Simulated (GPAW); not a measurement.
# GeS (Pnma): G0W0 on several meshes in GPAW

Aim: the GW shift of GeS (Pnma) against the k mesh.

Program: GPAW 26.7.0. Level of theory: PBE and many-body steps on it, plane waves. Results are calculated unless marked as measured.

### Step 1. Set-up

It takes space group Pnma (No. 62, orthorhombic). Conventional cell: a = 10.481 Å, b = 3.646 Å, c = 4.299 Å, α = 90.00°, β = 90.00°, γ = 90.00°. Ge has 3 S at 2.44 to 2.45 Å nearest. S has 3 Ge at 2.44 to 2.45 Å nearest. Farther neighbours and most contacts between anions are not listed.

Coordinates:

```cif
data_structure
_symmetry_space_group_name_H-M 'P 1'
_symmetry_Int_Tables_number 1
_cell_length_a 10.4810
_cell_length_b 3.6460
_cell_length_c 4.2990
_cell_angle_alpha 90.000
_cell_angle_beta 90.000
_cell_angle_gamma 90.000
_cell_volume 164.28
loop_
_atom_site_label
_atom_site_type_symbol
_atom_site_fract_x
_atom_site_fract_y
_atom_site_fract_z
_atom_site_occupancy
Ge1 Ge 0.12210 0.25000 0.12770 1
Ge2 Ge 0.37790 0.75000 0.62770 1
Ge3 Ge 0.62210 0.25000 0.37230 1
Ge4 Ge 0.87790 0.75000 0.87230 1
S5 S 0.84950 0.25000 0.50230 1
S6 S 0.65050 0.75000 0.00230 1
S7 S 0.34950 0.25000 0.99770 1
S8 S 0.15050 0.75000 0.49770 1
```

The cell and positions come from the Crystallography Open Database and are kept as given unless a step says otherwise.

### Step 2. Empty states on the mesh, 2×4×4 mesh, 383 bands

This step: GPAW 26.7.0; DFT, PBE, plane waves, PAW.

The sums over transitions need many empty states on a uniform mesh; this step solves for them.

run.py

```python
import json
import numpy as np
from gpaw.mpi import world
from gpaw import GPAW

calc = GPAW('gs.gpw').fixed_density(kpts={'size': (2, 4, 4), 'gamma': True},
    parallel={'domain': 1, 'band': 1},
    txt='nscf.txt')
calc.diagonalize_full_hamiltonian(nbands=383)
calc.write('full.gpw', mode='all')
res = {}
kpts = calc.get_ibz_k_points()
res['kpts'] = kpts
res['eigenvalues'] = [calc.get_eigenvalues(kpt=k) for k in range(len(kpts))]
res['n_electrons'] = calc.get_number_of_electrons()

if world.rank == 0:
    with open('result.json', 'w') as f:
        json.dump(res, f, default=lambda x: x.tolist())
```

Launch:

```
mpirun -n 4 gpaw python run.py
```

Numbers of over 12 decimals in the logs are rounded to 6 here.

The program printed:

```text
Diagonalizing LCAO Hamiltonian
Converting LCAO to pw mode
convergence criteria:
- Maximum integral of absolute [eigenst]ate change: 4e-08 eV^2 / valence electron
maximum number of iterations: 100

SCF iterations
|iter     |     time |      energy | eigst |  dens |
|iter:   1|  |             | +0.37 |       |
|iter:   2|  |             | -1.25 |       |
|iter:   3|  |             | -2.22 |       |
[...]
|iter:  12|  |             | -6.50 |       |
|iter:  13|  |             | -7.14 |       |
|iter:  14|  |             | -7.62c|       |
SCF steps: 14
  __  _  _
 | _ |_)|_||  |
 |__||  | ||/\| - 26.7.0

Input parameters:
  mode=PW(ecut=450.000000),
  convergence={'density': 1e-06, 'bands': -3},
  gpts=array([54, 18, 24]),
  kpts=MonkhorstPack(size=(2, 4, 4), gamma=True),
  maxiter=100,
  nbands=30,
  occupations=Occupations(name='fermi-dirac', width=0.001, fixmagmom=False),
  parallel={'domain': 1, 'band': 1},
  xc=XC(name='PBE')
Matrix size: 3615x3615
# Writing to full.gpw (mode='all')
  [... matrices ...]

timing:  # [seconds]
  Total: 230.914  # ━━━━━━━━━━━━━━━━━━━━━━━━━━━━━━━━━━━━━━━━━━━━━━━━━━━━━━━━━
```

Elapsed: 4.1 min, on 4 MPI ranks of Arm Neoverse V1, shared host; peak memory 5.3 GiB; 16 min of CPU time.

Numbers from this step:

| Item | Value |
| --- | --- |
| gap | 1.112 eV |
| k of the valence top | 0, 0, 0 |
| k of the conduction bottom | 0, 0, 0 |
| least direct gap | 1.112 eV |
| k points computed | 20 |
| lowest point of the top converged band, above the valence top | 87.1213 eV |

On this mesh the gap is 1.112 eV.

### Step 3. 2×4×4

G0W0 replaces the xc potential by the self-energy, built once from these orbitals. Only a window of levels is corrected, while the sums run over the empty bands that the input names.

This step: G0W0 on PBE, plane waves, PAW.

run.py

```python
import json
import numpy as np
from gpaw.mpi import world
from gpaw.response.g0w0 import G0W0

gw = G0W0('full.gpw',
    filename='gw',
    kpts=[0],
    bands=(18, 22),
    ecut=60,
    nbands=173,
    integrate_gamma='WS',
    ppa=True)
gw.calculate()
res = {mode: {k: v for k, v in r.items() if k != 'sigma_eskwn'}
       for mode, r in gw.all_results.items()}

if world.rank == 0:
    with open('result.json', 'w') as f:
        json.dump(res, f, default=lambda x: x.tolist())
```

Launch:

```
mpirun -n 4 gpaw python run.py
```

The program printed:

```text
Using integrator: PointIntegrator
FrequencyGridDescriptor(from 0.000+0.000j to 0.000+27.211j eV, 2 points)
Nonperiodic BCs:  [False False False]
Using integrator: PointIntegrator
FrequencyGridDescriptor(from 0.000+0.000j to 0.000+27.211j eV, 2 points)
Nonperiodic BCs:  [False False False]
  ___  _ _ _
 |   || | | |
 | | || | | |
 |__ ||_____|
 |___|

BZ k-points: Symmetries present (total): 2

  [... matrices ...]
32 k-points: 2 x 4 x 4 Monkhorst-Pack grid + [1/4,1/8,1/8]
20 k-points in the irreducible part of the Brillouin zone
       k-points in crystal coordinates                weights
   0:     0.00000000    0.00000000    0.00000000          1/32
   1:     0.00000000    0.00000000    0.25000000          2/32
   2:     0.00000000    0.00000000    0.50000000          1/32
   3:     0.00000000    0.25000000   -0.25000000          2/32
   4:     0.00000000    0.25000000    0.00000000          2/32
   5:     0.00000000    0.25000000    0.25000000          2/32
   6:     0.00000000    0.25000000    0.50000000          2/32
   7:     0.00000000    0.50000000    0.00000000          1/32
   8:     0.00000000    0.50000000    0.25000000          2/32
   9:     0.00000000    0.50000000    0.50000000          1/32
          ...
  19:     0.50000000    0.50000000    0.50000000          1/32

Distributing spins, k-points and bands (1 x 1 x 4) over 4 processes
Number of blocks: 1

Quasi particle states:
k-points (IBZ indices): [0]
Band range: (18, 22)
  [... matrices ...]
Computational parameters:
Plane wave cut-off: 60 eV
Number of bands: 173
Coulomb cutoff: None
Broadening: 0.1 eV

fxc modes: GW
Kernel: RPA
Using Godby-Needs plasmon-pole approximation:
  Fitting energy: i*E0, E0 = 1.000 Hartree
Summing all q:

Calculating screened Coulomb potential
No Coulomb truncation
FrequencyGridDescriptor(from 0.000+0.000j to 0.000+27.211j eV, 2 points)
Removing empty qpoint cache files...

Calculating chi0 body with:
    Ground state adapter containing:
    Number of spins: 1
    Number of kpoints: 32
    Number of irreducible kpoints: 20
    Number of completely occupied states: 20
    Number of partially occupied states: 20
    Occupied states memory: 7.119140625 M / cpu

    Linear response parametrization:
    q_c: [0.0, 0.0, 0.0]
    Number of frequency points: 2
    Planewave cutoff: 60.0
    Number of bands: 173
    Number of planewaves: 185
    Broadening (eta): 1e-06
    comm.size: 4
    kncomm.size: 4
    blockcomm.size: 1

    Memory estimate of potentially large arrays:
        chi0_wGG: 1.044464 M / cpu
Integrating chi0 body.

Symmetries of q_c:
    Direct symmetries (Uq -> q): 2
    Indirect symmetries (TUq -> q): 0
In total 2 allowed symmetries.

  [... matrices ...]
20 groups of equivalent kpoints. 37.5% reduction.

Integral kind: response function
Integrating chi0 head and wings.

Symmetries of q_c:
    Direct symmetries (Uq -> q): 2
    Indirect symmetries (TUq -> q): 0
In total 2 allowed symmetries.

  [... matrices ...]
20 groups of equivalent kpoints. 37.5% reduction.

Integral kind: response function wings

Calculating chi0 body with:
    Ground state adapter containing:
    Number of spins: 1
    Number of kpoints: 32
    Number of irreducible kpoints: 20
    Number of completely occupied states: 20
    Number of partially occupied states: 20
    Occupied states memory: 7.119140625 M / cpu

    Linear response parametrization:
[... the further q-points ...]

Results:
f:      Occupation numbers
eps:     KS-eigenvalues [eV]
vxc:     KS vxc [eV]
exx:     Exact exchange [eV]
sigma:   Self-energies [eV]
dsigma:  Self-energy derivatives
Z:       Renormalization factors
qp:      QP-energies [eV]

k-point 0 (0): (0.000, 0.000, 0.000)                GW
band       f     eps     vxc     exx   sigma  dsigma       Z      qp
                                                                   GW
  18   1.000   4.963 -14.494 -16.604   2.012  -0.297   0.771   4.887
  19   1.000   5.807 -15.448 -16.905   1.584  -0.290   0.775   5.906
  20   0.000   6.920 -12.163  -8.536  -3.117  -0.259   0.794   7.324
  21   0.000   8.364 -11.892  -7.741  -3.667  -0.265   0.791   8.747
```

The job ended after 3.7 min (4 MPI ranks; peak memory 1.5 GiB; 15 min of CPU time).

Numbers from this step:

- G0W0 gap on the points computed: 1.419 eV
- least direct G0W0 gap on the computed points: 1.419 eV
- Z at the valence top: 0.7751
- Z at the conduction bottom: 0.7945
- starting gap on the mesh: 1.112 eV
- k of the valence top: 0, 0, 0
- k of the conduction bottom: 0, 0, 0

The gap on the mesh goes from 1.11 eV to 1.42 eV, a correction of +0.31 eV.

### Step 4. Empty states on the mesh, 1×4×2 mesh, 183 bands

This step: DFT, PBE, plane waves, PAW.

run.py

```python
import json
import numpy as np
from gpaw.mpi import world
from gpaw import GPAW

calc = GPAW('gs.gpw').fixed_density(kpts={'size': (1, 4, 2), 'gamma': True},
    nbands=213,
    convergence={'bands': 183},
    txt='nscf.txt')
calc.write('full.gpw', mode='all')
res = {}
kpts = calc.get_ibz_k_points()
res['kpts'] = kpts
res['eigenvalues'] = [calc.get_eigenvalues(kpt=k) for k in range(len(kpts))]
res['n_electrons'] = calc.get_number_of_electrons()

if world.rank == 0:
    with open('result.json', 'w') as f:
        json.dump(res, f, default=lambda x: x.tolist())
```

Launch:

```
mpirun -n 4 gpaw python run.py
```

The program printed:

```text
Diagonalizing LCAO Hamiltonian
Converting LCAO to pw mode
convergence criteria:
- Maximum integral of absolute [eigenst]ate change: 4e-08 eV^2 / valence electron
maximum number of iterations: 100

SCF iterations
|iter     |     time |      energy | eigst |  dens |
|iter:   1|  |             | +4.05 |       |
|iter:   2|  |             | +2.86 |       |
|iter:   3|  |             | +1.74 |       |
[...]
|iter:  13|  |             | -6.86 |       |
|iter:  14|  |             | -7.34 |       |
|iter:  15|  |             | -7.72c|       |
SCF steps: 15
  __  _  _
 | _ |_)|_||  |
 |__||  | ||/\| - 26.7.0

Input parameters:
  mode=PW(ecut=450.000000),
  convergence={'bands': 183},
  gpts=array([54, 18, 24]),
  kpts=MonkhorstPack(size=(1, 4, 2), gamma=True),
  maxiter=100,
  nbands=213,
  occupations=Occupations(name='fermi-dirac', width=0.001, fixmagmom=False),
  parallel={},
  xc=XC(name='PBE')
# Writing to full.gpw (mode='all')
  [... matrices ...]

timing:  # [seconds]
  Total: 0.071  # ━━━━━━━━━━━━━━━━━━━━━━━━━━━━━━━━━━━━━━━━━━━━━━━━━━━━━━━━━━━
```

The job ended after 48 s (4 MPI ranks; peak memory 0.84 GiB; 3.2 min of CPU time).

This step gave:

* gap: 1.112 eV
* k of the valence top: 0, 0, 0
* k of the conduction bottom: 0, 0, 0
* least direct gap: 1.112 eV
* k points computed: 6
* lowest point of the top converged band, above the valence top: 47.36 eV

On this mesh the gap is 1.112 eV.

### Step 5. 1×4×2

This step: G0W0 on PBE, plane waves, PAW.

run.py

```python
import json
import numpy as np
from gpaw.mpi import world
from gpaw.response.g0w0 import G0W0

gw = G0W0('full.gpw',
    filename='gw',
    kpts=[0],
    bands=(18, 22),
    ecut=60,
    nbands=173,
    integrate_gamma='WS',
    ppa=True)
gw.calculate()
res = {mode: {k: v for k, v in r.items() if k != 'sigma_eskwn'}
       for mode, r in gw.all_results.items()}

if world.rank == 0:
    with open('result.json', 'w') as f:
        json.dump(res, f, default=lambda x: x.tolist())
```

Launch:

```
mpirun -n 4 gpaw python run.py
```

The program printed:

```text
Using integrator: PointIntegrator
FrequencyGridDescriptor(from 0.000+0.000j to 0.000+27.211j eV, 2 points)
Nonperiodic BCs:  [False False False]
Using integrator: PointIntegrator
FrequencyGridDescriptor(from 0.000+0.000j to 0.000+27.211j eV, 2 points)
Nonperiodic BCs:  [False False False]
  ___  _ _ _
 |   || | | |
 | | || | | |
 |__ ||_____|
 |___|

BZ k-points: Symmetries present (total): 2

  [... matrices ...]
8 k-points: 1 x 4 x 2 Monkhorst-Pack grid + [0.000000,1/8,1/4]
6 k-points in the irreducible part of the Brillouin zone
       k-points in crystal coordinates                weights
   0:     0.00000000    0.00000000    0.00000000          1/8
   1:     0.00000000    0.00000000    0.50000000          1/8
   2:     0.00000000    0.25000000    0.00000000          2/8
   3:     0.00000000    0.25000000    0.50000000          2/8
   4:     0.00000000    0.50000000    0.00000000          1/8
   5:     0.00000000    0.50000000    0.50000000          1/8

Distributing spins, k-points and bands (1 x 1 x 4) over 4 processes
Number of blocks: 1

Quasi particle states:
k-points (IBZ indices): [0]
Band range: (18, 22)
  [... matrices ...]
Computational parameters:
Plane wave cut-off: 60 eV
Number of bands: 173
Coulomb cutoff: None
Broadening: 0.1 eV

fxc modes: GW
Kernel: RPA
Using Godby-Needs plasmon-pole approximation:
  Fitting energy: i*E0, E0 = 1.000 Hartree
Summing all q:

Calculating screened Coulomb potential
No Coulomb truncation
FrequencyGridDescriptor(from 0.000+0.000j to 0.000+27.211j eV, 2 points)
Removing empty qpoint cache files...

Calculating chi0 body with:
    Ground state adapter containing:
    Number of spins: 1
    Number of kpoints: 8
    Number of irreducible kpoints: 6
    Number of completely occupied states: 20
    Number of partially occupied states: 20
    Occupied states memory: 7.119140625 M / cpu

    Linear response parametrization:
    q_c: [0.0, 0.0, 0.0]
    Number of frequency points: 2
    Planewave cutoff: 60.0
    Number of bands: 173
    Number of planewaves: 185
    Broadening (eta): 1e-06
    comm.size: 4
    kncomm.size: 4
    blockcomm.size: 1

    Memory estimate of potentially large arrays:
        chi0_wGG: 1.044464 M / cpu
Integrating chi0 body.

Symmetries of q_c:
    Direct symmetries (Uq -> q): 2
    Indirect symmetries (TUq -> q): 0
In total 2 allowed symmetries.

  [... matrices ...]
6 groups of equivalent kpoints. 25.0% reduction.

Integral kind: response function
Integrating chi0 head and wings.

Symmetries of q_c:
    Direct symmetries (Uq -> q): 2
    Indirect symmetries (TUq -> q): 0
In total 2 allowed symmetries.

  [... matrices ...]
6 groups of equivalent kpoints. 25.0% reduction.

Integral kind: response function wings

Calculating chi0 body with:
    Ground state adapter containing:
    Number of spins: 1
    Number of kpoints: 8
    Number of irreducible kpoints: 6
    Number of completely occupied states: 20
    Number of partially occupied states: 20
    Occupied states memory: 7.119140625 M / cpu

    Linear response parametrization:
[... the further q-points ...]

Results:
f:      Occupation numbers
eps:     KS-eigenvalues [eV]
vxc:     KS vxc [eV]
exx:     Exact exchange [eV]
sigma:   Self-energies [eV]
dsigma:  Self-energy derivatives
Z:       Renormalization factors
qp:      QP-energies [eV]

k-point 0 (0): (0.000, 0.000, 0.000)                GW
band       f     eps     vxc     exx   sigma  dsigma       Z      qp
                                                                   GW
  18   1.000   4.963 -14.494 -16.797   2.199  -0.299   0.770   4.882
  19   1.000   5.807 -15.448 -17.128   1.790  -0.292   0.774   5.893
  20   0.000   6.920 -12.163  -8.097  -3.529  -0.265   0.791   7.344
  21   0.000   8.364 -11.892  -7.801  -3.672  -0.267   0.790   8.694
```

Elapsed: 27 s, on 4 MPI ranks; peak memory 1.3 GiB.

Numbers from this step:

```
G0W0 gap on the points computed              : 1.451 eV
least direct G0W0 gap on the computed points : 1.451 eV
Z at the valence top                         : 0.7737
Z at the conduction bottom                   : 0.7905
starting gap on the mesh                     : 1.112 eV
k of the valence top                         : 0, 0, 0
k of the conduction bottom                   : 0, 0, 0
```

Against G0W0 in GPAW (2×4×4 mesh, 173 bands, screening to 60 eV, Godby-Needs plasmon pole), the gap moves by +0.032 eV.

### Step 6. The runs together

Times are wall times on 4 MPI ranks of Arm Neoverse V1, shared host, good to a factor of about two.

```
  run   mesh  bands  screening cutoff (eV)  DFT gap (eV)  gap on the mesh (eV)  direct (eV)     time
2×4×4  2×4×4    173                     60         1.112                 1.419        1.419  3.7 min
1×4×2  1×4×2    173                     60         1.112                 1.451        1.451     27 s
```

### Step 7. What came out

```json
{
 "2×4×4": "1.419 eV",
 "1×4×2": "1.451 eV",
 "known limits": "not at the basis limit; no spin-orbit coupling; coarse k mesh"
}
```

**Reading.** 1×4×2: +0.032 eV against 2×4×4. Bands and cutoff are finite, so the gap is not at the basis limit. The miss can reach some tenths of an eV and take either sign; the mesh is an error of its own. These stock PAW sets were not made for GW; the filled d or f shell of Ge lies in the frozen core, which bears on start and correction. In the G0W0 runs levels were corrected at 1 k point alone, so a gap called «on the mesh» is the least over those, and an edge elsewhere would be missed. The 2×4×4 mesh is coarse for this cell, which bears on the long-range parts of exchange and screening. Mesh or cutoff lie under what a gap needs, so these runs test behaviour and cost; their gaps are not to be quoted. The many-body steps are scalar-relativistic: spin-orbit coupling is not in them.

[Paths, hosts, dates, memory and timing lines, banners, echoed tables and standing remarks are left out of the program output.]

[Logs are printed without paths, hosts, clocks, repeated set-up lines and the standing remarks that a program may print on its own settings, such as how far it seeks lower states.]

[Runs of the session that timed out or met a known fault of the program may be left out.]

[Hosts, paths, dates, database ids (printed as entryN), source tags and the programs' standing remarks are cut or masked in the printed files.]
